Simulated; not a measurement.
# Angle-resolved view of the (111) face of rock-salt YSe (12-atom slab), part 4 of 5

Aim: the bands that angle-resolved photoemission would see on the (111) face of rock-salt YSe (12-atom slab), and the vacuum level.

DFT, LDA, plane-wave PAW, default files, scalar-relativistic.

So far. Step 2 (The crystal that the slab is cut from): At the Fermi level the DOS is 1.02 states/eV a cell, and on the broadened curves Y 4d holds 82 % of the total there.

## (4) Layer-resolved bands, DOS and potential (continued)

Regions along c: top from 22.5 to 28.8 Å, middle from 13.6 to 18.2 Å, bottom from 3.0 to 9.5 Å.

States with weight above 0.08 nearest the zero at K of the zone, within the window kept, -6.9 to 1.4 eV (levels that the program groups as degenerate share a row):

| E (eV) | weight, total | weight, top | weight, middle | weight, bottom |
| --- | --- | --- | --- | --- |
| -2.79 | 1.00 | 0.94 | 0.00 | 0.00 |
| -2.29 | 1.00 | 0.95 | 0.00 | 0.00 |
| -0.03 | 1.00 | 0.00 | 0.01 | 0.93 |
| 0.17 | 1.00 | 0.00 | 0.07 | 0.68 |
| 0.39 | 1.00 | 0.03 | 0.52 | 0.06 |
| 0.43 | 1.00 | 0.01 | 0.43 | 0.05 |
| 0.53 | 1.00 | 0.02 | 0.47 | 0.18 |
| 0.88 | 1.00 | 0.10 | 0.16 | 0.16 |
| 1.07 | 1.00 | 0.04 | 0.11 | 0.14 |
| 1.18 | 1.00 | 0.07 | 0.15 | 0.13 |

States with weight above 0.08 nearest the zero at Γ of the zone, within the window kept, -6.9 to 1.4 eV (levels that the program groups as degenerate share a row):

```csv
E (eV),"weight, total","weight, top","weight, middle","weight, bottom"
-1.00,1.00,0.00,0.03,0.81
-0.23,2.00,0.02,1.00,0.08
-0.13,1.00,0.00,0.40,0.16
0.01,1.00,0.01,0.29,0.26
0.21,2.00,0.05,0.29,0.35
0.23,1.00,0.04,0.22,0.27
0.61,1.00,0.08,0.15,0.19
0.71,2.00,0.09,0.55,0.48
0.81,2.00,0.12,0.47,0.46
1.12,1.00,0.11,0.19,0.20
```

States with weight above 0.08 nearest the zero at M of the zone, within the window kept, -6.9 to 1.4 eV (levels that the program groups as degenerate share a row):

```
E (eV)  weight, total  weight, top  weight, middle  weight, bottom
 -3.38           1.00         0.70            0.06            0.00
 -2.53           1.00         0.84            0.04            0.00
 -2.26           1.00         0.95            0.00            0.00
 -1.98           1.00         0.08            0.35            0.13
 -1.29           1.00         0.06            0.20            0.28
 -0.44           1.00         0.09            0.21            0.27
  0.28           1.00         0.01            0.01            0.95
  0.43           1.00         0.23            0.19            0.23
  1.07           1.00         0.23            0.17            0.25
  1.35           1.00         0.03            0.06            0.79
```

The largest force component on a free atom is 0.011 eV/Å, so the atoms are at rest for these settings too. At the Fermi level the DOS is 5.17 states/eV a cell, and on the broadened curves Y 4d holds 78 % of the total there.

## (5) Core levels by total-energy differences

System of this step: YSe. The cell holds 48 atoms: 24 Se and 24 Y. Its edges and angles: a = 8.065 Å, b = 8.065 Å, c = 32.109 Å, α = 90.0°, β = 90.0°, γ = 60.0°. It derives from YSe. How the cell was made: stoichiometric; faces unlike. Regions: L1, 4 atoms (4 Se); L2, 4 atoms (4 Y); L3, 4 atoms (4 Se); mid, 8 atoms (4 Y and 4 Se); rest, 28 atoms (16 Y and 12 Se). Vacuum lies along c.

XPS shifts tell sites apart. Each chosen atom gets a core hole in a self-consistent pass of its own, in a cell repeated 2×2×1 to part the hole from its images.

Input file input.yaml:

```yaml
crystal:
  lattice:
    - [8.0652599462, -1.0e-10, 0.0]
    - [4.0326299732, 6.9847200015, 0.0]
    - [0.0, 0.0, 32.1094572185]
  atoms:
    - { symbol: Se_h, position: [0.0, 0.0, 0.7726280566] }
    - { symbol: Se, position: [0.0, 0.5, 0.7726280566] }
    - { symbol: Se, position: [0.5, 0.0, 0.7726280566] }
    - { symbol: Se, position: [0.5, 0.5, 0.7726280566] }
    - { symbol: Y_h, position: [0.3333333333, 0.3333333333, 0.7296265476] }
    - { symbol: "Y", position: [0.3333333333, 0.8333333333, 0.7296265476] }
    - { symbol: "Y", position: [0.8333333333, 0.3333333333, 0.7296265476] }
    - { symbol: "Y", position: [0.8333333333, 0.8333333333, 0.7296265476] }
    - { symbol: Se_h, position: [0.1666666667, 0.1666666667, 0.6735812253] }
    - { symbol: Se, position: [0.1666666667, 0.6666666667, 0.6735812253] }
    - { symbol: Se, position: [0.6666666667, 0.1666666667, 0.6735812253] }
    - { symbol: Se, position: [0.6666666667, 0.6666666667, 0.6735812253] }
    - { symbol: "Y", position: [0.0, 0.0, 0.6214246015] }
    - { symbol: "Y", position: [0.0, 0.5, 0.6214246015] }
    - { symbol: "Y", position: [0.5, 0.0, 0.6214246015] }
    - { symbol: "Y", position: [0.5, 0.5, 0.6214246015] }
    - { symbol: Se, position: [0.3333333333, 0.3333333333, 0.5726601533] }
    - { symbol: Se, position: [0.3333333333, 0.8333333333, 0.5726601533] }
    - { symbol: Se, position: [0.8333333333, 0.3333333333, 0.5726601533] }
    - { symbol: Se, position: [0.8333333333, 0.8333333333, 0.5726601533] }
    - { symbol: Y_h, position: [0.1666666667, 0.1666666667, 0.5232520423] }
    - { symbol: "Y", position: [0.1666666667, 0.6666666667, 0.5232520423] }
    - { symbol: "Y", position: [0.6666666667, 0.1666666667, 0.5232520423] }
    - { symbol: "Y", position: [0.6666666667, 0.6666666667, 0.5232520423] }
    - { symbol: Se_h, position: [0.0, 0.0, 0.4726528443] }
    - { symbol: Se, position: [0.0, 0.5, 0.4726528443] }
    - { symbol: Se, position: [0.5, 0.0, 0.4726528443] }
    - { symbol: Se, position: [0.5, 0.5, 0.4726528443] }
    - { symbol: "Y", position: [0.3333333333, 0.3333333333, 0.423092084] }
    - { symbol: "Y", position: [0.3333333333, 0.8333333333, 0.423092084] }
    - { symbol: "Y", position: [0.8333333333, 0.3333333333, 0.423092084] }
    - { symbol: "Y", position: [0.8333333333, 0.8333333333, 0.423092084] }
    - { symbol: Se, position: [0.1666666667, 0.1666666667, 0.37182014] }
    - { symbol: Se, position: [0.1666666667, 0.6666666667, 0.37182014] }
    - { symbol: Se, position: [0.6666666667, 0.1666666667, 0.37182014] }
    - { symbol: Se, position: [0.6666666667, 0.6666666667, 0.37182014] }
    - { symbol: "Y", position: [0.0, 0.0, 0.320548196] }
    - { symbol: "Y", position: [0.0, 0.5, 0.320548196] }
    - { symbol: "Y", position: [0.5, 0.0, 0.320548196] }
    - { symbol: "Y", position: [0.5, 0.5, 0.320548196] }
    - { symbol: Se, position: [0.3333333333, 0.3333333333, 0.269276252] }
    - { symbol: Se, position: [0.3333333333, 0.8333333333, 0.269276252] }
    - { symbol: Se, position: [0.8333333333, 0.3333333333, 0.269276252] }
    - { symbol: Se, position: [0.8333333333, 0.8333333333, 0.269276252] }
    - { symbol: "Y", position: [0.1666666667, 0.1666666667, 0.218004308] }
    - { symbol: "Y", position: [0.1666666667, 0.6666666667, 0.218004308] }
    - { symbol: "Y", position: [0.6666666667, 0.1666666667, 0.218004308] }
    - { symbol: "Y", position: [0.6666666667, 0.6666666667, 0.218004308] }
kpoints:
  mp_grid: { grid: [3, 3, 1] }
scf:
  occupations: { method: fermi_dirac, width: 0.02 }
  n_extra_bands: 11
hamiltonian:
  xc: lda
  pseudopotentials: { kind: paw }
output:
  forces: true
  write_potential: true
  volumetric_format: []
  core_levels:
    shells: { Y_h: "3d", Se_h: "3d" }
    counted_from: fermi_level
    add_spin: false
efield:
  axis: 3
  dipole_correction: true
```

Run with:

```
> dft run input.yaml --threads 4 --pin off --max-ram 14336MiB --backend cpu --events-out ev --progress --plain --runs-dir out
```

Numbers of over 12 decimals in the logs are rounded to 6 here.

The program printed:

```text
[...]
Crystal: 48 atoms, lattice volume = 1808.841 Å³
Basis set: ecut = 420 eV, 35465 PW (Γ)
Bands: 335, of which v1, the nominal top of the filled ones, is band 324 counted from 1 (323 counted from 0)
Symmetry: 2 space group operations
[...]
k-points: 4 of 9 (time reversal used)
[...]
SCF iter   1: F=—  HF=-219174.520958 eV  |F-HF|=—  |Δ(HF+E_count)|=         —  Δρ=4.66e-3  dr2=4.55e0  ethr=1.77e-3  p=-0.543 e·Å  D=-5.43e-2 V/Å  ΔV_dip=1.74 eV  dr2_dipole=1.32e0  V_vac-E_F(+/−)=5.75/4.01 eV  ⟨swp⟩=8.0  Hψ=5571  notcnv=0
[...]
SCF iter  14: F=-219174.245053 eV  HF=-219174.245053 eV  |F-HF|=3.75e-8  |Δ(HF+E_count)|=   6.20e-9  Δρ=9.72e-7  dr2=6.36e-8  ethr=1.54e-11  p=-0.469 e·Å  D=-4.69e-2 V/Å  ΔV_dip=1.51 eV  dr2_dipole=1.06e-10  V_vac-E_F(+/−)=5.28/3.77 eV  ⟨swp⟩=10.0  Hψ=10235  notcnv=0
[...]
SCF 1 converged in 14 iterations: F = -219174.245053 eV  dr2 = 6.36e-8
[...]
── core hole 1/5: 3d of Se_h 0 ──
── 3d of Se_h 0: 53.864 eV over the cell without the hole, in 16 iterations ──
── core hole 2/5: 3d of Y_h 4 ──
── 3d of Y_h 4: 156.170 eV over the cell without the hole, in 17 iterations ──
── core hole 3/5: 3d of Se_h 8 ──
── 3d of Se_h 8: 55.229 eV over the cell without the hole, in 17 iterations ──
── core hole 4/5: 3d of Y_h 20 ──
── 3d of Y_h 20: 155.934 eV over the cell without the hole, in 17 iterations ──
── core hole 5/5: 3d of Se_h 24 ──
── 3d of Se_h 24: 55.548 eV over the cell without the hole, in 16 iterations ──
SCF converged after 14 iterations
Free energy (F): -219174.245053 eV
[...]
Internal energy: -219174.207142 eV  (E = F + TS)
E sigma→0 (E₀):  -219174.226098 eV
Entropy (-TS):   -0.037911 eV (-0.790 meV/atom)
Fermi energy:    6.041676 eV
Dipole field:    D = -0.046946 V/Å  (p = -0.469284 e·Å, saw-weighted, corrected)
Work function:   Φ+ = 5.2814 eV   Φ− = 3.7730 eV
[...]
--- Forces (eV/Å), atoms counted from 1 ---
  atom   1  Se_h     0.00000989     0.00000571     0.00625486
  atom   2  Se      -0.00008687     0.00003888     0.00627582
  atom   3  Se      -0.00000977    -0.00009467     0.00627582
  atom   4  Se       0.00008704     0.00005025     0.00627668
  atom   5  Y_h     -0.00000275    -0.00000159     0.00891179
  atom   6  Y        0.00002391    -0.00000987     0.00895383
  atom   7  Y        0.00000341     0.00002565     0.00895383
  atom   8  Y       -0.00002324    -0.00001342     0.00894793
  atom   9  Se_h    -0.00002059    -0.00001189    -0.01117862
  atom  10  Se       0.00000294     0.00002336    -0.01118216
  atom  11  Se       0.00002171    -0.00000913    -0.01118216
  atom  12  Se      -0.00000181    -0.00000104    -0.01114989
  atom  13  Y       -0.00000090    -0.00000052     0.00373785
  atom  14  Y       -0.00000078     0.00000159     0.00372898
  atom  15  Y        0.00000099    -0.00000148     0.00372898
  atom  16  Y        0.00000081     0.00000047     0.00372744
  atom  17  Se       0.00000311     0.00000179    -0.00495282
  atom  18  Se      -0.00000003    -0.00000331    -0.00495267
  atom  19  Se      -0.00000288     0.00000163    -0.00495267
  atom  20  Se       0.00000019     0.00000011    -0.00495598
  atom  21  Y_h     -0.00000179    -0.00000103    -0.00801619
  atom  22  Y       -0.00000084     0.00000262    -0.00801755
  atom  23  Y        0.00000185    -0.00000204    -0.00801755
  atom  24  Y        0.00000093     0.00000054    -0.00802040
  atom  25  Se_h    -0.00000449    -0.00000259     0.00354893
  atom  26  Se       0.00000002     0.00000524     0.00355139
  atom  27  Se       0.00000455    -0.00000260     0.00355139
  atom  28  Se       0.00000005     0.00000003     0.00355381
  atom  29  Y        0.00000161     0.00000093    -0.03307684
  atom  30  Y        0.00000378    -0.00000412    -0.03308001
  atom  31  Y       -0.00000168     0.00000534    -0.03308001
  atom  32  Y       -0.00000385    -0.00000222    -0.03307555
  atom  33  Se      -0.00000088    -0.00000051     0.04944998
  atom  34  Se      -0.00000016     0.00000138     0.04945083
  atom  35  Se       0.00000112    -0.00000083     0.04945083
  atom  36  Se       0.00000040     0.00000023     0.04945260
  atom  37  Y       -0.00000019    -0.00000011    -0.47274722
  atom  38  Y       -0.00001651     0.00000978    -0.47275930
  atom  39  Y        0.00000021    -0.00001919    -0.47275930
  atom  40  Y        0.00001655     0.00000955    -0.47275964
  atom  41  Se       0.00000032     0.00000019    -0.10602664
  atom  42  Se       0.00002519    -0.00001467    -0.10606360
  atom  43  Se      -0.00000011     0.00002915    -0.10606360
  atom  44  Se      -0.00002496    -0.00001441    -0.10606408
  atom  45  Y        0.00000745     0.00000430     0.56388378
  atom  46  Y        0.00000009    -0.00000854     0.56388432
  atom  47  Y       -0.00000735     0.00000434     0.56388432
  atom  48  Y        0.00000000     0.00000000     0.56395114
  max |Σ_I F_I| component: 7.47e-4 eV/Å
--- Band table (eV) ---
  k-point 0: bands = [... 320 lower, 5.6021, 5.6021, 5.8140, 5.8140, 5.9119, 6.0549, 6.2564, 6.2564, ... 7 higher]
  k-point 1: bands = [... 320 lower, 5.6832, 5.7022, 5.8318, 6.0633, 6.0633, 6.1963, 6.2592, 6.2592, ... 7 higher]
  k-point 2: bands = [... 320 lower, 5.6832, 5.7022, 5.8318, 6.0633, 6.0633, 6.1963, 6.2592, 6.2592, ... 7 higher]
  k-point 3: bands = [... 320 lower, 5.6408, 5.9200, 5.9200, 5.9200, 6.0119, 6.2083, 6.2638, 6.2638, ... 7 higher]
--- Core levels from the Fermi level (as output.core_levels.counted_from types it; a hole's nearest image at 8.1 Å) ---
  the holes have no spin, as output.core_levels.add_spin types it
  atom         alike  shell      binding/eV   shift/eV difference/eV images/eV   SCF
  Se_h 0           1     3d          53.864     +0.000        53.864         –    16
  Y_h 4            1     3d         156.170     +0.000       156.170         –    17
  Se_h 8           1     3d          55.229     +1.366        55.229         –    17
  Y_h 20           1     3d         155.934     -0.237       155.934         –    17
  Se_h 24          1     3d          55.548     +1.685        55.548         –    16
  the dataset of Se_h with a 3d hole: scattering error 0.004 eV; free atom: scalar-relativistic, large and small components
  the two lines of Se_h's 3d: 3d3/2 +0.507 eV and 3d5/2 -0.338 eV off its levels, 2 : 3 in strength
  the dataset of Y_h with a 3d hole: scattering error 0.003 eV; free atom: scalar-relativistic, large and small components
  the two lines of Y_h's 3d: 3d3/2 +1.226 eV and 3d5/2 -0.817 eV off its levels, 2 : 3 in strength
```

Elapsed: 22 min, on 4 threads of Arm Neoverse V1, shared host; peak memory 9.5 GiB; 77 min of CPU time.

This step gave:

* free energy: -219174.2451 eV
* energy at zero smearing: -219174.2261 eV
* smearing term TS: 0.03791 eV
* symmetry operations: 2

Each level is the free energy with the hole less that without it. The electron goes to the Fermi level, so the difference is a binding energy from E_F. The hole's nearest image is 8.1 Å away, and the holes carry no spin, so absolute levels are rough.

| atom | region | shell | level (eV) | shift (eV) | j lines (eV) | doubts |
| --- | --- | --- | --- | --- | --- | --- |
| Se1 | layer 1 | 3d | 53.86 | -1.68 | 54.37 / 53.53 | - |
| Y5 | layer 2 | 3d | 156.17 | +0.24 | 157.40 / 155.35 | - |
| Se9 | layer 3 | 3d | 55.23 | -0.32 | 55.74 / 54.89 | - |
| Y21 | middle | 3d | 155.93 | +0.00 | 157.16 / 155.12 | - |
| Se25 | middle | 3d | 55.55 | +0.00 | 56.05 / 55.21 | - |

Levels of p, d and f shells are means over their two j lines, weighted by degeneracy; the splitting comes from the atom's own solve. Shifts count from the last listed atom of each element.

The Se 3d lines of the listed atoms alone (other atoms of the cell aren't counted), as Gaussians 0.8 eV wide, no depth weighting. Table of intensity by Se 3d level; read off at these points:

Se 3d level (eV), intensity (%) and a bar:
```
    52.10          0 
    52.20          0 
    52.30          0 
    52.40          0 
    52.50          1 
    52.60          1 
    52.70          3 #
    52.80          5 ##
    52.90          9 ###
    53.00         15 #####
    53.10         23 #######
    53.20         32 ##########
    53.30         41 ############
    53.40         48 ##############
    53.50         52 ################
    53.55         52 ################
    53.60         52 ################
    53.70         49 ###############
    53.80         45 ##############
    53.90         41 ############
    54.00         39 ############
    54.10         40 ############
    54.20         44 #############
    54.30         49 ###############
    54.40         56 #################
    54.50         64 ###################
    54.60         72 ######################
    54.70         81 ########################
    54.80         89 ###########################
    54.90         96 #############################
    55.00         99 ##############################
    55.06        100 ##############################
    55.10        100 ##############################
    55.20         97 #############################
    55.30         92 ############################
    55.40         86 ##########################
    55.50         81 ########################
    55.60         77 #######################
    55.70         74 ######################
    55.80         71 #####################
    55.90         67 ####################
    56.00         62 ###################
    56.10         54 ################
    56.20         45 #############
    56.30         35 ##########
    56.40         25 ########
    56.50         17 #####
    56.60         11 ###
    56.70          6 ##
    56.80          3 #
    56.90          2 
    57.00          1 
    57.10          0 
    57.20          0 
    57.30          0 
    57.40          0 
    57.50          0
```

The Y 3d lines of the listed atoms alone (other atoms of the cell aren't counted), as Gaussians 0.8 eV wide, no depth weighting. The intensity by Y 3d level; read off at these points:

Y 3d level (eV), intensity (%) and a bar:
```
   153.80          0 
   154.00          0 
   154.20          2 
   154.40          7 ##
   154.60         21 ######
   154.80         49 ###############
   155.00         81 ########################
   155.20        100 ##############################
   155.23        100 ##############################
   155.40         90 ###########################
   155.60         60 ##################
   155.80         29 #########
   156.00         11 ###
   156.20          3 #
   156.40          4 #
   156.60         11 ###
   156.80         28 ########
   157.00         50 ###############
   157.20         65 ####################
   157.28         67 ####################
   157.40         63 ###################
   157.60         45 #############
   157.80         24 #######
   158.00          9 ###
   158.20          2 #
   158.40          0 
   158.60          0 
   158.80          0
```

(Part 4 of 5 ends here.)

[Logs are printed without paths, hosts, clocks, repeated set-up lines and the standing remarks that a program may print on its own settings, such as how far it seeks lower states.]

[Hosts, paths, dates, database ids (printed as entryN), source tags and the programs' standing remarks are cut or masked in the printed files.]

[Maps of the electrostatic potential energy from the program leave out the sawtooth potential of an applied field or a dipole correction, so their vacuum need not be flat; work functions include it.]
